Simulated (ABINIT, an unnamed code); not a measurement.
# Quasiparticle gap of LaAlH6 (R-3m) in ABINIT, part 2 of 2

How does a plane-wave GW calculation on LaAlH6 (R-3m) run from the first input to the gap?

ABINIT 10.8.3.22 (patched build); PBEsol and many-body steps on it, plane waves. Known limits of the many-body steps: not at the basis limit; no spin-orbit coupling; coarse k mesh.

So far. Step 2 (Ground state): The gap is indirect, with the least direct gap 0.61 eV higher. Step 3 (Empty states on the mesh, 2×2×2 mesh, 51 bands): On this mesh the gap is 2.302 eV.

## 4. Screening, 2×2×2 mesh, 47 bands, screening to 98 eV

The RPA dielectric matrix is built and inverted for each q.

This step: RPA screening on PBEsol, plane waves, norm-conserving pseudopotentials.

run.abi

```
acell 3*1.0 Angstrom
rprim 
  3.258000458606 1.881007441796 2.097130288200
  -3.258000458606 1.881007441796 2.097130288200
  -0.000000000000 -3.762014883593 2.097130288200
ntypat 3
znucl 57 13 1
natom 8
typat 1 2 3 3 3 3 3 3
xred 
  0.500000000000 0.500000000000 0.500000000000
  0.000000000000 0.000000000000 0.000000000000
  0.939950120000 0.291822870000 0.291822870000
  0.291822870000 0.939950120000 0.291822870000
  0.291822870000 0.291822870000 0.939950120000
  0.060049880000 0.708177130000 0.708177130000
  0.708177130000 0.060049880000 0.708177130000
  0.708177130000 0.708177130000 0.060049880000
pp_dirpath "pseudos"
pseudos "La.upf, Al.upf, H.upf"
ecut 50
ngkpt 2 2 2
nshiftk 1
shiftk 0 0 0
kptopt 1
chksymbreak 0
istwfk *1
occopt 1
irdwfk 1
optdriver 3
nband 47
ecuteps 3.6
inclvkb 2
awtr 1
symchi 1
indata_prefix "in"
outdata_prefix "out"
tmpdata_prefix "tmp"
```

Launch:

```bash
$ abinit run.abi > log
```

Numbers of over 12 decimals in the logs are rounded to 6 here.

The log of the run:

```text
.Version 10.8.3.22 of ABINIT. v10.8.2 released Aug 2026.

 Symmetries : space group R-3 m (#166); Bravais hR (rhombohedral)
[... echo of the input left out ...]
== DATASET  1 ==================================================================
-   mpi_nproc: 1, omp_nthreads: -1 (-1 if OMP is not activated)

--- !DatasetInfo
iteration_state: {dtset: 1, }
dimensions: {natom: 8, nkpt: 4, mband: 47, nsppol: 1, nspinor: 1, nspden: 1, mpw: 8790, }
cutoff_energies: {ecut:  50.0, pawecutdg:  -1.0, }
electrons: {nelect:   2.00000000E+01, charge:   0.00000000E+00, occopt:   1.00000000E+00, tsmear:   1.00000000E-02, }

 SCREENING: Calculation of the susceptibility and dielectric matrices

 Based on a program developped by R.W. Godby, V. Olevano, G. Onida, and L. Reining.
 Incorporated in ABINIT by V. Olevano, G.-M. Rignanese, and M. Torrent.
.Using double precision arithmetic ; gwpc =  8

[... cell and pseudopotentials left out ...]
--------------------------------------------------------------------------------

 ==== K-mesh for the wavefunctions ====
 Number of points in the irreducible wedge :     4
[... list of points left out ...]
 Together with 12 symmetry operations and time-reversal symmetry
 yields     8 points in the full Brillouin Zone.

 ==== Q-mesh for the screening function ====
 Number of points in the irreducible wedge :     4
[... list of points left out ...]
 Together with 12 symmetry operations and time-reversal symmetry
 yields     8 points in the full Brillouin Zone.

 setmesh: FFT mesh size selected  =    32x   32x   32
          total number of points  =        32768

 vcoul_init : cutoff-mode = AUXILIARY_FUNCTION
 q-points for optical limit:   1
     1)      0.000010    0.000020    0.000030

- screening: taking advantage of time-reversal symmetry
- Maximum band index for partially occupied states nbvw = 10
- Remaining bands to be divided among processors   nbcw = 37
- Number of bands treated by each node ~37

 Number of electrons calculated from density =   20.0000; Expected =   20.0000
 average of density, n =  0.038434
 r_s =    1.8382
 omega_plasma =   18.9109 [eV]

 calculating chi0 at frequencies [eV] :
  1    0.000000E+00    0.000000E+00
  2    0.000000E+00    1.891094E+01

--------------------------------------------------------------------------------
  q-point number  1        q = ( 0.000000, 0.000000, 0.000000) [r.l.u.]
--------------------------------------------------------------------------------
[... chi0 elements left out ...]
 For q-point:  0.000010 0.000020 0.000030
  dielectric constant =   8.0850
  dielectric constant without local fields =   8.9875

  Average fulfillment of the sum rule on Im[epsilon] for q-point    1 :     54.05  [%]
[... wings left out ...]
  q-point number  2        q = ( 0.500000, 0.000000, 0.000000) [r.l.u.]
--------------------------------------------------------------------------------
[... chi0 elements left out ...]
  Average fulfillment of the sum rule on Im[epsilon] for q-point    2 :     70.46  [%]

 [... 2 further q-points ...]
```

Numbers from this step:

| Property | Result |
| --- | --- |
| ε∞ with local fields, on this mesh, along the program's q direction | 8.085 |
| the same without local fields | 8.988 |
| plasma frequency | 18.91 eV |
| plane waves in the screening matrix | 177 |

Local fields lower ε∞ by 10 %. On a Γ-centred mesh this coarse the value itself is usually too large, while a short band sum pulls it down.

## 5. Self-energy, 2×2×2 mesh, 47 bands, screening to 98 eV

The self-energy is evaluated for the states that the input lists, and the levels follow from it, in one-shot runs by the linearised quasiparticle equation.

This step: G0W0 on PBEsol, plane waves, norm-conserving pseudopotentials.

Edit run.abi of step 4 so:

```diff
@@ -29,8 +29,19 @@
 irdwfk 1
-optdriver 3
+optdriver 4
 nband 47
+gwcalctyp 0
+ecutsigx 50
+symsigma 1
+nkptgw 3
+kptgw 
+  0.5000000000 0.0000000000 0.0000000000
+  0.0000000000 0.0000000000 0.0000000000
+  0.5000000000 0.5000000000 0.0000000000
+bdgw 
+  9 12
+  8 12
+  9 12
 ecuteps 3.6
-inclvkb 2
-awtr 1
-symchi 1
+irdscr 1
+ppmodel 1
 indata_prefix "in"
```

Launch:

```bash
$ abinit run.abi > log
```

The log of the run:

```text
.Version 10.8.3.22 of ABINIT. v10.8.2 released Aug 2026.

 Symmetries : space group R-3 m (#166); Bravais hR (rhombohedral)
[... echo of the input left out ...]
== DATASET  1 ==================================================================
-   mpi_nproc: 1, omp_nthreads: -1 (-1 if OMP is not activated)

--- !DatasetInfo
iteration_state: {dtset: 1, }
dimensions: {natom: 8, nkpt: 4, mband: 47, nsppol: 1, nspinor: 1, nspden: 1, mpw: 8790, }
cutoff_energies: {ecut:  50.0, pawecutdg:  -1.0, }
electrons: {nelect:   2.00000000E+01, charge:   0.00000000E+00, occopt:   1.00000000E+00, tsmear:   1.00000000E-02, }

 SIGMA: Calculation of the GW corrections

 Based on a program developped by R.W. Godby, V. Olevano, G. Onida, and L. Reining.
 Incorporated in ABINIT by V. Olevano, G.-M. Rignanese, and M. Torrent.
.Using double precision arithmetic ; gwpc =  8

[... cell and pseudopotentials left out ...]
--------------------------------------------------------------------------------

 ==== K-mesh for the wavefunctions ====
 Number of points in the irreducible wedge :     4
[... list of points left out ...]
 Together with 12 symmetry operations and time-reversal symmetry
 yields     8 points in the full Brillouin Zone.

 ==== Q-mesh for screening function ====
 Number of points in the irreducible wedge :     4
[... list of points left out ...]
 Together with 12 symmetry operations and time-reversal symmetry
 yields     8 points in the full Brillouin Zone.

 vcoul_init : cutoff-mode = AUXILIARY_FUNCTION
 q-points for optical limit:   1
     1)      0.000010    0.000020    0.000030
 setmesh: FFT mesh size selected  =    54x   54x   54
          total number of points  =       157464

 Number of electrons calculated from density =   20.0000; Expected =   20.0000
 average of density, n =  0.038434
 r_s =    1.8382
 omega_plasma =   18.9109 [eV]

 === KS Band Gaps ===
  >>>> For spin  1
   Minimum direct gap =   3.0388 [eV], located at k-point      :   0.5000  0.5000  0.0000
   Fundamental gap    =   2.3022 [eV], Top of valence bands at :   0.5000  0.0000  0.0000
                                       Bottom of conduction at :   0.0000  0.0000  0.0000
 SIGMA fundamental parameters:
 PLASMON POLE MODEL  1
 number of plane-waves for SigmaX                 8773
 number of plane-waves for SigmaC and W            177
 number of plane-waves for wavefunctions          8773
 number of bands                                    47
 number of independent spin polarizations            1
 number of spinorial components                      1
 number of k-points in IBZ                           4
 number of q-points in IBZ                           4
 number of symmetry operations                      12
 number of k-points in BZ                            8
 number of q-points in BZ                            8
 number of frequencies for dSigma/dE                 9
 frequency step for dSigma/dE [eV]                0.25
 number of omega for Sigma on real axis              0
 max omega for Sigma on real axis  [eV]           0.00
 zcut for avoiding poles [eV]                     0.10

 EPSILON^-1 parameters (SCR file):
 dimension of the eps^-1 matrix on file            177
 dimension of the eps^-1 matrix used               177
 number of plane-waves for wavefunctions          8773
 number of bands                                    47
 number of q-points in IBZ                           4
 number of frequencies                               2
 number of real frequencies                          1
 number of imag frequencies                          1

 matrix elements of self-energy operator (all in [eV])

 Perturbative Calculation

--- !SelfEnergy_ee
iteration_state: {dtset: 1, }
kpoint     : [   0.500,    0.000,    0.000, ]
spin       : 1
KS_gap     :    3.078
QP_gap     :    3.974
Delta_QP_KS:    0.896
data: !SigmaeeData |
     Band     E0 <VxcDFT>   SigX SigC(E0)      Z dSigC/dE  Sig(E)    E-E0       E
        9   3.401 -12.049 -14.573   2.587   0.781  -0.281 -12.000   0.049   3.450
       10   3.747 -12.221 -14.608   2.508   0.783  -0.278 -12.126   0.095   3.842
       11   6.825 -10.138  -5.192  -3.716   0.805  -0.242  -9.147   0.991   7.816
       12   6.965 -14.189  -3.458  -6.475   0.741  -0.349 -11.034   3.155  10.120

--- !SelfEnergy_ee
iteration_state: {dtset: 1, }
kpoint     : [   0.000,    0.000,    0.000, ]
spin       : 1
KS_gap     :    3.975
QP_gap     :    5.333
Delta_QP_KS:    1.358
data: !SigmaeeData |
     Band     E0 <VxcDFT>   SigX SigC(E0)      Z dSigC/dE  Sig(E)    E-E0       E
        8   1.966 -11.363 -14.785   3.075   0.771  -0.297 -11.631  -0.267   1.699
        9   1.966 -11.363 -14.785   3.075   0.771  -0.297 -11.631  -0.267   1.699
       10   2.074 -12.030 -15.545   3.207   0.775  -0.290 -12.269  -0.239   1.835
       11   6.049 -10.548  -5.698  -3.465   0.808  -0.238  -9.429   1.119   7.168
       12   7.217 -15.496  -3.346  -7.190   0.723  -0.383 -11.909   3.587  10.804

--- !SelfEnergy_ee
iteration_state: {dtset: 1, }
kpoint     : [   0.500,    0.500,    0.000, ]
spin       : 1
KS_gap     :    3.039
QP_gap     :    4.203
Delta_QP_KS:    1.164
data: !SigmaeeData |
     Band     E0 <VxcDFT>   SigX SigC(E0)      Z dSigC/dE  Sig(E)    E-E0       E
        9   2.420 -11.608 -14.779   2.926   0.775  -0.291 -11.798  -0.190   2.230
       10   3.090 -11.471 -14.221   2.560   0.784  -0.276 -11.621  -0.149   2.940
       11   6.128 -10.055  -5.191  -3.609   0.809  -0.236  -9.040   1.015   7.143
       12   7.011 -14.961  -3.604  -6.742   0.733  -0.364 -11.577   3.383  10.394

== END DATASET(S) ==============================================================
================================================================================

 -outvars: echo values of variables after computation  --------
           etotal      0.0000000000E+00
            nband          47
             nkpt           4
          spgroup         166
 [... the other variables as echoed above ...]

 Calculation completed.
```

This step gave:

```
G0W0 gap on the points computed              : 3.301 eV
starting gap on the mesh                     : 2.302 eV
k of the valence top                         : 0.5, 0, 0
k of the conduction bottom                   : 0.5, 0.5, 0
Z at the valence top                         : 0.783
Z at the conduction bottom                   : 0.809
least direct G0W0 gap on the computed points : 3.974 eV
```

The gap on the mesh goes from 2.30 eV to 3.30 eV, a correction of +1.00 eV.

Limits: finite bands, cutoff and mesh; no spin-orbit coupling; coarse k mesh. v1 is the top filled band, c1 the lowest empty one. The levels before and after the correction (eV, zero at the valence-band top of each column):

```
           conduction bottom  valence top
Kohn-Sham               2.30         0.00
     G0W0               3.30         0.00
```

```
                    level  energy (eV)
Kohn-Sham    (0.5 0 0) v2       -0.346
Kohn-Sham    (0.5 0 0) v1        0.000
Kohn-Sham    (0.5 0 0) c1        3.078
Kohn-Sham    (0.5 0 0) c2        3.218
Kohn-Sham  (0.5 0.5 0) v2       -1.327
Kohn-Sham  (0.5 0.5 0) v1       -0.657
Kohn-Sham  (0.5 0.5 0) c1        2.381
Kohn-Sham  (0.5 0.5 0) c2        3.264
     G0W0    (0.5 0 0) v2       -0.392
     G0W0    (0.5 0 0) v1        0.000
     G0W0    (0.5 0 0) c1        3.974
     G0W0    (0.5 0 0) c2        6.278
     G0W0  (0.5 0.5 0) v2       -1.612
     G0W0  (0.5 0.5 0) v1       -0.902
     G0W0  (0.5 0.5 0) c1        3.301
     G0W0  (0.5 0.5 0) c2        6.552
```

## 7. Summary of results

| Quantity | Value |
| --- | --- |
| PBEsol gap | 2.30 eV, indirect |
| G0W0 gap on the mesh | 3.30 eV |
| GW settings | 2×2×2 mesh, 47 bands, screening to 98 eV, Godby-Needs plasmon pole |
| known limits | not at the basis limit; no spin-orbit coupling; coarse k mesh |

In words: G0W0 moves the gap on the mesh from 2.30 eV to 3.30 eV (+1.00 eV), with Z of 0.78 and 0.81 at the edges. Local fields lower the RPA ε∞ on this mesh from 8.99 to 8.09; a Γ-centred mesh this coarse tends to raise both, most where the direct gap is narrow, while a short band sum lowers them. Only 3 of the mesh's irreducible points were corrected, so a valley elsewhere could overtake. The dearest step here is «ground state». Bands and cutoff are finite, so the gap is not at the basis limit. The miss can reach some tenths of an eV and take either sign; the mesh is an error of its own. In the G0W0 run levels were corrected at 3 k points alone, so a gap called «on the mesh» is the least over those, and an edge elsewhere would be missed. The 2×2×2 mesh is coarse for this cell, which bears on the long-range parts of exchange and screening. The many-body steps are scalar-relativistic: spin-orbit coupling is not in them.

[Paths, hosts, dates, memory and timing lines, banners, echoed tables and standing remarks are left out of the program output.]

[Logs are printed without paths, hosts, clocks, repeated set-up lines and the standing remarks that a program may print on its own settings, such as how far it seeks lower states.]

[Runs of the session that timed out or met a known fault of the program may be left out.]

[Hosts, paths, dates, database ids (printed as entryN), source tags and the programs' standing remarks are cut or masked in the printed files.]

[G0W0 gaps are taken among the corrected bands and points alone; a level outside them can change the order at an edge.]

[Where the unnamed code stands beside ABINIT at settings called matched, ABINIT's density can come from a denser mesh and the files from another edition; pairs whose starting gaps differed by over 0.03 eV were left out, so agreement reads better than it is.]
